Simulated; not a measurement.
## Li5SbO5 (C2/m): Li_i (4-fold void), q = +1

How does the lattice of Li5SbO5 (C2/m) respond to Li_i (4-fold void) at charge +1, and which states lie at the filling edge? The model is a cell of 88 host atoms with 1 Li put in.

Main program and level: unnamed code; plane-wave PAW DFT, PBEsol; relaxation and single points of a defect supercell at fixed charge in a uniform background.

### Step 1. Starting point

The cell holds 89 atoms: 41 Li, 8 Sb and 40 O. Cell: a = 10.478 Å, b = 10.478 Å, c = 11.601 Å, α = 107.4°, β = 107.4°, γ = 45.2°. It derives from Li5SbO5 (space group C2/m). Nearest the centre at fractional (0.275, 0.275, 0.252): Li89 at 0.00 Å, Li5 at 2.06 Å, Li3 at 2.07 Å, Li24 at 2.07 Å, Li46 at 2.07 Å, Li4 at 2.57 Å, O54 at 2.65 Å, O32 at 2.65 Å. The cell carries charge +1.

Structure file:

```xyz
89
Lattice="9.6725 -4.0286 -0.0043 9.6725 4.0286 -0.0043 -3.7619 0.0000 10.9737" Properties=species:S:1:pos:R:3 pbc="T T T"
Li    1.5529    0.0000    3.6041
Li   -0.9405    0.0000    2.7434
Li    5.0423    0.0000    4.7159
Li    2.7493    0.0000    0.7667
Li    6.2387    0.0000    1.8784
Sb    0.0000    0.0000    0.0000
O    -0.1504    0.0000    4.5302
O     4.8363    0.0000   -0.0021
O     6.8633    0.0000    3.7355
O     0.9282    0.0000    1.7471
O     7.9420    0.0000    0.9524
Li   -0.3281    0.0000    9.0909
Li   -2.8214    0.0000    8.2302
Li    3.1614    0.0000   10.2027
Li    0.8683    0.0000    6.2535
Li    4.3578    0.0000    7.3653
Sb   -1.8809    0.0000    5.4868
O    -2.0313    0.0000   10.0170
O     2.9553    0.0000    5.4847
O     4.9824    0.0000    9.2223
O    -0.9527    0.0000    7.2339
O     6.0611    0.0000    6.4392
Li    6.3891    2.0143    3.6020
Li    3.8958    2.0143    2.7413
Li    9.8786    2.0143    4.7137
Li    7.5855    2.0143    0.7645
Li   11.0750    2.0143    1.8763
Sb    4.8363    2.0143   -0.0021
O     4.6858    2.0143    4.5281
O     9.6725    2.0143   -0.0043
O    11.6996    2.0143    3.7333
O     5.7645    2.0143    1.7450
O    12.7783    2.0143    0.9502
Li    4.5082    2.0143    9.0888
Li    2.0149    2.0143    8.2281
Li    7.9977    2.0143   10.2006
Li    5.7046    2.0143    6.2514
Li    9.1941    2.0143    7.3631
Sb    2.9553    2.0143    5.4847
O     2.8049    2.0143   10.0149
O     7.7916    2.0143    5.4826
O     9.8187    2.0143    9.2202
O     3.8836    2.0143    7.2318
O    10.8974    2.0143    6.4371
Li    6.3891   -2.0143    3.6020
Li    3.8958   -2.0143    2.7413
Li    9.8786   -2.0143    4.7137
Li    7.5855   -2.0143    0.7645
Li   11.0750   -2.0143    1.8763
Sb    4.8363   -2.0143   -0.0021
O     4.6858   -2.0143    4.5281
O     9.6725   -2.0143   -0.0043
O    11.6996   -2.0143    3.7333
O     5.7645   -2.0143    1.7450
O    12.7783   -2.0143    0.9502
Li    4.5082   -2.0143    9.0888
Li    2.0149   -2.0143    8.2281
Li    7.9977   -2.0143   10.2006
Li    5.7046   -2.0143    6.2514
Li    9.1941   -2.0143    7.3631
Sb    2.9553   -2.0143    5.4847
O     2.8049   -2.0143   10.0149
O     7.7916   -2.0143    5.4826
O     9.8187   -2.0143    9.2202
O     3.8836   -2.0143    7.2318
O    10.8974   -2.0143    6.4371
Li   11.2254    0.0000    3.5999
Li    8.7321    0.0000    2.7391
Li   14.7149    0.0000    4.7116
Li   12.4218    0.0000    0.7624
Li   15.9112    0.0000    1.8742
Sb    9.6725    0.0000   -0.0043
O     9.5221    0.0000    4.5259
O    14.5088    0.0000   -0.0064
O    16.5359    0.0000    3.7312
O    10.6008    0.0000    1.7428
O    17.6145    0.0000    0.9481
Li    9.3445    0.0000    9.0867
Li    6.8511    0.0000    8.2260
Li   12.8339    0.0000   10.1984
Li   10.5408    0.0000    6.2492
Li   14.0303    0.0000    7.3610
Sb    7.7916    0.0000    5.4826
O     7.6412    0.0000   10.0127
O    12.6279    0.0000    5.4804
O    14.6549    0.0000    9.2180
O     8.7198    0.0000    7.2296
O    15.7336    0.0000    6.4349
Li    4.3794    0.0000    2.7589
```

The host's dielectric constants go in as inputs: (3.28, 3.42, 3.24) for the electrons alone, principal values (10.17, 11.71, 14.19) with the ions, from a response run on this crystal (DFPT, PBEsol) at that run's own cell.

The cell's shortest repeat is 8.1 Å.

### Step 2. Relaxing the atoms, PBEsol

Random displacements of about 0.05 Å break the site symmetry at the start, so that the relaxation can reach a distorted minimum if there is one. Forces are taken at one point at (¼, ¼, ¼). The cell holds 1 electron fewer than the neutral one, with a uniform background that keeps it neutral on the whole.

The input, qp1.relax/input.yaml:

```yaml
crystal:
  lattice:
    - [4.83626049, -2.01428815, -0.002135]
    - [4.83626049, 2.01428815, -0.002135]
    - [-1.88092547, 0.0, 5.48682516]
  atoms:
    - { symbol: Li, position: [0.28832333, 0.28832333, 0.65709259] }
    - { symbol: Li, position: [0.0, 0.0, 0.5] }
    - { symbol: Li, position: [0.6885477, 0.6885477, 0.86002782] }
    - { symbol: Li, position: [0.3114523, 0.3114523, 0.13997218] }
    - { symbol: Li, position: [0.71167667, 0.71167667, 0.34290741] }
    - { symbol: Sb, position: [0.0, 0.0, 0.0] }
    - { symbol: O, position: [0.14502679, 0.14502679, 0.82576217] }
    - { symbol: O, position: [0.5, 0.5, 0.0] }
    - { symbol: O, position: [0.84208943, 0.84208943, 0.68146151] }
    - { symbol: O, position: [0.15791057, 0.15791057, 0.31853849] }
    - { symbol: O, position: [0.85497321, 0.85497321, 0.17423783] }
  supercell: [2, 2, 2]
  defects:
    - { interstitial: { symbol: Li, position: [0.275317, 0.275317, 0.25163] } }
total_charge: 1
basis:
  ecutwfc: 420
  xc_grid: 2
hamiltonian:
  xc: pbesol
kpoints:
  mp_grid: { grid: [1, 1, 1], shift: [0.25, 0.25, 0.25] }
scf:
  occupations: { method: fixed }
  max_iter: 60
output:
  forces: true
  charged_corrections:
    epsilon: [3.28, 3.42, 3.24]
    static_epsilon: [[14.06, 0.0, 0.71], [0.0, 11.71, 0.0], [0.71, 0.0, 10.3]]
relax:
  f_tol: 0.02
  max_steps: 80
  random_displacement: { amplitude: 0.05, seed: 6783 }
checkpoint:
  write: "../qp1.relax.run"
  compress: false
  write_wavefunctions: true
  write_every: 100000
```

Run with:

```console
$ dft run input.yaml --threads 4 --pin off --max-ram 7536MiB --backend cpu --events-out ev --progress --plain --runs-dir out
```

Numbers of over 12 decimals in the logs are rounded to 6 here.

The program printed:

```text
[... repeated set-up lines and file paths are left out, and long positions are rounded to six places ...]
Engine: dft, x86_64-unknown-linux-gnu
Pseudopotentials: kind: paw
Pseudopotential: Li, paw, valence charge 3, recommended cutoff 420 eV (normal), Li.paw
Pseudopotential: Sb, paw, valence charge 15, recommended cutoff 420 eV (normal), Sb.paw
Pseudopotential: O, paw, valence charge 6, recommended cutoff 420 eV (normal), O.paw
Functional definition: PBEsol
  exchange = pbesol_x
  correlation = pbesol_c
Crystal: 89 atoms, lattice volume = 855.080 Å³
Basis set: ecut = 420 eV, 16739 PW (Γ), exchange–correlation on 144×144×160 points (8 copies of the dense FFT grid, shifted against one another)
Bands: 330, of which v1, the nominal top of the filled ones, is band 241 counted from 1 (240 counted from 0)
Symmetry: 1 space group operations
k-points: 1
Non-local potential: Li, projectors of the file, l = 0: 3, l = 1: 2, l = 2: 1
Non-local potential: Sb, projectors of the file, l = 0: 2, l = 1: 2, l = 2: 2, l = 3: 2
Non-local potential: O, projectors of the file, l = 0: 2, l = 1: 2, l = 2: 1
PAW form: soft (Blöchl's): semilocal exchange-correlation on the pseudo side does not see the compensation charge
PAW frozen core: Sb, regenerated for the run's functional, and the local potential with it (the file was generated under x = pbe(κ = 0.804, μ = 0.219515), c = pbe(β = 0.066725))
PAW frozen core: O, regenerated for the run's functional, and the local potential with it (the file was generated under x = pbe(κ = 0.804, μ = 0.219515), c = pbe(β = 0.066725))
PAW one-centre angular grid: Li, 110 points (default); XC on 64 Gauss nodes
PAW one-centre angular grid: Sb, 590 points (default); XC on 64 Gauss nodes
PAW one-centre angular grid: O, 110 points (default); XC on 64 Gauss nodes
Initial density: superposition of atomic densities (neutral atoms scaled as one to the charged cell's electrons: chi_scale 0, normalization atom), corrected by the library's trained network
Initial wavefunctions: pseudopotential atomic-orbital guess
Functional: x = pbesol(κ = 0.804, μ = 0.123457), c = pbesol(β = 0.046)
SCF iter   1: F=—  HF=-82092.541803 eV  |F-HF|=—  |Δ(HF+E_count)|=         —  Δρ=1.02e-2  dr2=8.39e-1  ethr=1.77e-3  ⟨swp⟩=4.0  Hψ=1084  notcnv=0  defer=85
preconditioner: auto → Resta (q_TF=auto, 2.480 Å⁻¹)  ε∞=3.2  [insulator: Δε(μ)=3.125 eV  Ē_g=15.229 eV  n_scr=214 (ndim 8)  ℏωp=22.7 eV  f_vac=0.077  ε∞_Penn≈3.2]
SCF iter   2: F=—  HF=-82092.293379 eV  |F-HF|=—  |Δ(HF+E_count)|=   2.48e-1  Δρ=2.18e-3  dr2=3.18e-2  ethr=1.74e-4  ⟨swp⟩=2.0  Hψ=445  notcnv=0  defer=87
SCF iter   3: F=—  HF=-82092.283965 eV  |F-HF|=—  |Δ(HF+E_count)|=   9.41e-3  Δρ=8.03e-4  dr2=8.50e-3  ethr=6.60e-6  ⟨swp⟩=2.0  Hψ=489  notcnv=0  defer=87
SCF iter   4: F=—  HF=-82092.282975 eV  |F-HF|=—  |Δ(HF+E_count)|=   9.90e-4  Δρ=8.01e-4  dr2=5.42e-3  ethr=1.76e-6  ⟨swp⟩=2.0  Hψ=489  notcnv=0  defer=87
SCF iter   5: F=—  HF=-82092.282022 eV  |F-HF|=—  |Δ(HF+E_count)|=   9.53e-4  Δρ=1.72e-4  dr2=4.77e-4  ethr=1.13e-6  ⟨swp⟩=3.0  Hψ=402  notcnv=0  defer=87
SCF iter   6: F=—  HF=-82092.282251 eV  |F-HF|=—  |Δ(HF+E_count)|=   2.29e-4  Δρ=9.18e-5  dr2=8.49e-5  ethr=9.89e-8  ⟨swp⟩=2.0  Hψ=487  notcnv=0  defer=87
SCF iter   7: F=—  HF=-82092.282277 eV  |F-HF|=—  |Δ(HF+E_count)|=   2.62e-5  Δρ=4.02e-5  dr2=1.73e-5  ethr=1.76e-8  ⟨swp⟩=2.0  Hψ=406  notcnv=0  defer=87
SCF iter   8: F=-82092.282287 eV  HF=-82092.282285 eV  |F-HF|=1.65e-6  |Δ(HF+E_count)|=   8.48e-6  Δρ=1.05e-5  dr2=1.41e-6  ethr=2.07e-9  ⟨swp⟩=4.0  Hψ=855  notcnv=0
SCF 1 converged in 8 iterations: F = -82092.282287 eV  dr2 = 1.41e-6
  greatest PAW one-centre occupation: 1.000 electrons in one spin orbital (limit 2), on the Li atom at site 4 (counted from 0), in its partial waves of l = 0
relax step   1: F+E_penalty+E_count = -82092.28228699 eV  Δ(F+E_penalty+E_count) = +0.000e0 eV  max|allowed force component| = 2.523e0 eV/Å  Δτ_max = 0.0000 Å  (8 SCF iters, dr2 threshold 1.00e-5 eV, accepted)
[... the SCF cycles and remarks between the steps are left out from here to the last step ...]
relax step   2: F+E_penalty+E_count = -82094.28392162 eV  Δ(F+E_penalty+E_count) = -2.002e0 eV  max|allowed force component| = 7.479e-1 eV/Å  Δτ_max = 0.1804 Å  (7 SCF iters, dr2 threshold 1.00e-4 eV, accepted)
relax step   3: F+E_penalty+E_count = -82094.71571305 eV  Δ(F+E_penalty+E_count) = -4.318e-1 eV  max|allowed force component| = 3.164e-1 eV/Å  Δτ_max = 0.2000 Å  (6 SCF iters, dr2 threshold 3.50e-5 eV, accepted)
relax step   4: F+E_penalty+E_count = -82094.91014053 eV  Δ(F+E_penalty+E_count) = -1.944e-1 eV  max|allowed force component| = 1.971e-1 eV/Å  Δτ_max = 0.1960 Å  (7 SCF iters, dr2 threshold 8.80e-6 eV, accepted)
relax step   5: F+E_penalty+E_count = -82095.00164546 eV  Δ(F+E_penalty+E_count) = -9.150e-2 eV  max|allowed force component| = 1.536e-1 eV/Å  Δτ_max = 0.2000 Å  (7 SCF iters, dr2 threshold 6.95e-6 eV, accepted)
relax step   6: F+E_penalty+E_count = -82095.07340413 eV  Δ(F+E_penalty+E_count) = -7.176e-2 eV  max|allowed force component| = 1.803e-1 eV/Å  Δτ_max = 0.2000 Å  (7 SCF iters, dr2 threshold 9.16e-6 eV, accepted)
relax step   7: F+E_penalty+E_count = -82095.14814155 eV  Δ(F+E_penalty+E_count) = -7.474e-2 eV  max|allowed force component| = 1.127e-1 eV/Å  Δτ_max = 0.2000 Å  (6 SCF iters, dr2 threshold 1.98e-5 eV, accepted)
relax step   8: F+E_penalty+E_count = -82095.20427009 eV  Δ(F+E_penalty+E_count) = -5.613e-2 eV  max|allowed force component| = 1.722e-1 eV/Å  Δτ_max = 0.1956 Å  (7 SCF iters, dr2 threshold 4.95e-6 eV, accepted)
relax step   9: F+E_penalty+E_count = -82095.25923645 eV  Δ(F+E_penalty+E_count) = -5.497e-2 eV  max|allowed force component| = 3.062e-1 eV/Å  Δτ_max = 0.1934 Å  (6 SCF iters, dr2 threshold 1.16e-5 eV, accepted)
relax step  10: F+E_penalty+E_count = -82095.30094362 eV  Δ(F+E_penalty+E_count) = -4.171e-2 eV  max|allowed force component| = 8.056e-2 eV/Å  Δτ_max = 0.2000 Å  (6 SCF iters, dr2 threshold 9.38e-5 eV, accepted)
relax step  11: F+E_penalty+E_count = -82095.31868188 eV  Δ(F+E_penalty+E_count) = -1.774e-2 eV  max|allowed force component| = 2.281e-2 eV/Å  Δτ_max = 0.1270 Å  (8 SCF iters, dr2 threshold 4.49e-7 eV, accepted)
SCF iter   1: F=—  HF=-82095.320091 eV  |F-HF|=—  |Δ(HF+E_count)|=         —  Δρ=7.47e-4  dr2=2.40e-3  ethr=4.91e-6  ⟨swp⟩=5.0  Hψ=653  notcnv=0  defer=87
SCF iter   2: F=—  HF=-82095.319922 eV  |F-HF|=—  |Δ(HF+E_count)|=   1.69e-4  Δρ=3.91e-4  dr2=7.46e-4  ethr=4.97e-7  ⟨swp⟩=2.0  Hψ=353  notcnv=0  defer=85
SCF iter   3: F=—  HF=-82095.319946 eV  |F-HF|=—  |Δ(HF+E_count)|=   2.36e-5  Δρ=2.13e-4  dr2=3.28e-4  ethr=1.55e-7  ⟨swp⟩=2.0  Hψ=486  notcnv=0  defer=85
SCF iter   4: F=—  HF=-82095.319872 eV  |F-HF|=—  |Δ(HF+E_count)|=   7.40e-5  Δρ=3.60e-5  dr2=8.06e-6  ethr=6.81e-8  ⟨swp⟩=2.0  Hψ=403  notcnv=0  defer=85
SCF iter   5: F=—  HF=-82095.319400 eV  |F-HF|=—  |Δ(HF+E_count)|=   4.72e-4  Δρ=1.75e-5  dr2=1.97e-6  ethr=1.67e-9  ⟨swp⟩=2.0  Hψ=486  notcnv=0  defer=85
SCF iter   6: F=—  HF=-82095.319400 eV  |F-HF|=—  |Δ(HF+E_count)|=   4.33e-7  Δρ=6.11e-6  dr2=2.55e-7  ethr=4.09e-10  ⟨swp⟩=2.0  Hψ=401  notcnv=0  defer=85
SCF iter   7: F=-82095.319400 eV  HF=-82095.319400 eV  |F-HF|=7.51e-9  |Δ(HF+E_count)|=   1.48e-7  Δρ=2.12e-6  dr2=3.68e-8  ethr=2.07e-11  ⟨swp⟩=4.0  Hψ=820  notcnv=0
SCF 12 converged in 7 iterations: F = -82095.319400 eV  dr2 = 3.68e-8
relax step  12: F+E_penalty+E_count = -82095.31940031 eV  Δ(F+E_penalty+E_count) = -7.184e-4 eV  max|allowed force component| = 3.686e-3 eV/Å  Δτ_max = 0.0173 Å  (7 SCF iters, accepted)
NSCF: frozen V_eff on 1 k-points
the band table was solved once a step of the walk had ended and its energy, with any forces and stress, was formed, with the checks that follow a solve (1504 applications of the Hamiltonian). They found nothing against the state; [...]
SCF converged after 7 iterations
Free energy (F): -82095.319400 eV
Harris-Foulkes:  -82095.319400 eV  (|F-HF|=7.51e-9)
Internal energy: -82095.319400 eV  (E = F + TS)
E sigma→0 (E₀):  -82095.319400 eV
Fermi energy:    4.978409 eV
--- Per-component energies (eV) ---
  E_band       = -5116.616134
  E_kinetic    = 9644.497835
  E_local      = -35863.330576  (includes V_loc(G=0)·N_el)
  E_nonlocal   = 3566.375118
  E_hartree    = 14327.857577
  E_xc         = -4484.670559
  E_vxc        = -5127.807229  (∫ρ·V_xc dr)
  E_paw        = -42975.342830  (= ΣΔE_a)
  E_vpaw       = -5992.170874  (= ΣTr[D̂ρ^β])
  E_aug_tail   = 0.098422  (compensation charges beyond the density's cutoff)
  E_ewald      = -26314.870759
  E_core_change = 4.066372  (= ΣΔE_core)
  E_smearing   = -0.000000  (= −TS)
  E_closure    = -0.000000  (closes the sum)
  E_deformation_potential = 16.672624  (in the stress; not in F)
  Σ components = -82095.319400   (vs F -82095.319400, Δ=0.00e0)
--- Forces (eV/Å), atoms counted from 1 ---
  atom   1  Li     0.00066742    -0.00033876     0.00019913
  atom   2  Li    -0.00030427     0.00002245     0.00022257
  atom   3  Li     0.00045205     0.00022260     0.00018660
  atom   4  Li     0.00046326    -0.00033075    -0.00000266
  atom   5  Li    -0.00103186     0.00078998    -0.00017197
  [... 3 atoms left out ...]
  atom   9  O     -0.00036129    -0.00006447    -0.00114137
  [... 14 atoms left out ...]
  atom  24  Li     0.00081778     0.00091354    -0.00006283
  [... 7 atoms left out ...]
  atom  32  O      0.00043424     0.00024970     0.00111510
  [... 13 atoms left out ...]
  atom  46  Li    -0.00012437     0.00059963    -0.00073889
  [... 4 atoms left out ...]
  atom  51  O     -0.00070809     0.00025740    -0.00030733
  [... 2 atoms left out ...]
  atom  54  O      0.00007284    -0.00068550     0.00083264
  [... 34 atoms left out ...]
  atom  89  Li    -0.00283302     0.00166853     0.00053148
  max |Σ_I F_I| component: 5.83e-5 eV/Å
--- Charged-cell corrections in eV (Makov–Payne, q = +1.000 e, ε = [[14.060, 0.000, 0.710], [0.000, 11.710, 0.000], [0.710, 0.000, 10.300]]) ---
  F (periodic)     = -82095.319400  (uncorrected; the corrections below are reported, never added to it)
  E_corr1          = +0.174125  (monopole, q²α_M/2ε̄L, of the cell on which ε is isotropic)
  F Makov-Payne    = -82095.145275  (F + E_corr1; no measured alignment; for a localised charge, not one spread in a band: unchecked)
  no potential alignment in this run, which stands beside a crystal: run the host's input off dft write-host-input, and read the two finished runs by dft place-levels (neither reads a slab, a wire or a sheet, whose cell leaves a vacuum)
--- Band table (eV) ---
  k-point 0: bands = ["-38.2972", "-38.1837", "-37.3889", "-37.3714", [... 322 left out ...] "17.2567", "17.3725", "17.4088", "17.4829"]
--- Relaxed structure (12 steps of the walk, 12 accepted, 0 SCFs on fresh bases) ---
  F+E_penalty+E_count = -82095.31940031 eV   max|allowed force component| = 3.686e-3 eV/Å
  atoms:
    - { symbol: Li, position: [0.142319, 0.136763, 0.325867] }
    - { symbol: Li, position: [0.002933, -0.002279, 0.249888] }
    - { symbol: Li, position: [0.352448, 0.338939, 0.433501] }
    - { symbol: Li, position: [0.166886, 0.145615, 0.070684] }
    - { symbol: Li, position: [0.378679, 0.345340, 0.166471] }
    [... 3 atoms left out ...]
    - { symbol: O, position: [0.427759, 0.410312, 0.339150] }
    [... 14 atoms left out ...]
    - { symbol: Li, position: [-0.127428, 0.578194, 0.272449] }
    [... 7 atoms left out ...]
    - { symbol: O, position: [0.079347, 0.593510, 0.156757] }
    [... 13 atoms left out ...]
    - { symbol: Li, position: [0.502980, -0.002408, 0.249947] }
    [... 4 atoms left out ...]
    - { symbol: O, position: [0.564798, 0.078420, 0.412085] }
    [... 2 atoms left out ...]
    - { symbol: O, position: [0.595938, 0.066696, 0.158798] }
    [... 34 atoms left out ...]
    - { symbol: Li, position: [0.134328, 0.416495, 0.227066] }
```

Wall time 7.1 min (4 threads of AMD EPYC 7571, shared host); peak memory 2 GiB; 26 min of CPU time.

Relaxation path:

| step | energy less that of the first step (eV) | largest force component (eV/Å) |
| --- | --- | --- |
| 1 | 0.0000 | 2.5230 |
| 2 | -2.0016 | 0.7479 |
| 3 | -2.4334 | 0.3164 |
| 4 | -2.6279 | 0.1971 |
| 5 | -2.7194 | 0.1536 |
| 6 | -2.7911 | 0.1803 |
| 7 | -2.8659 | 0.1127 |
| 8 | -2.9220 | 0.1722 |
| 9 | -2.9769 | 0.3062 |
| 10 | -3.0187 | 0.0806 |
| 11 | -3.0364 | 0.0228 |
| 12 | -3.0371 | 0.0037 |

The atoms that moved most (Å, from the sites as typed, ahead of the random displacement, the mean shift of all atoms taken out):

| atom | dx | dy | dz | length |
| --- | --- | --- | --- | --- |
| Li89 | 0.094 | 1.135 | -0.268 | 1.170 |
| Li24 | -0.561 | 0.826 | 0.248 | 1.029 |
| O8 | -0.055 | 0.007 | 0.426 | 0.430 |
| O85 | 0.067 | -0.051 | -0.420 | 0.429 |
| O29 | -0.119 | -0.151 | -0.202 | 0.279 |
| O55 | 0.128 | 0.105 | 0.201 | 0.260 |
| O74 | 0.065 | -0.011 | -0.239 | 0.248 |
| O19 | -0.056 | -0.034 | 0.235 | 0.244 |

The largest force component ends at 0.0037 eV/Å, within the tolerance of 0.02 eV/Å. The energy fell by 3.04 eV, counted from the randomly displaced start.

Neighbours of Li89 at the end:

| atom | distance (Å) |
| --- | --- |
| O32 | 1.886 |
| O29 | 1.977 |
| O55 | 2.071 |
| Li24 | 2.111 |
| O8 | 2.374 |
| Li5 | 2.383 |
| Li23 | 2.464 |
| Li3 | 2.624 |
| Sb28 | 2.663 |

[end of part 1 of 2]

[Logs are printed without paths, hosts, clocks, repeated set-up lines and the standing remarks that a program may print on its own settings, such as how far it seeks lower states.]

[Hosts, paths, dates, database ids (printed as entryN), source tags and the programs' standing remarks are cut or masked in the printed files.]

[A defect's name tells the site on which it was built; relaxed atoms can leave that site.]

[For some hosts the program warned that the k-mesh of the response run may be too coarse for force constants and the static dielectric constant; such warnings are not shown here.]
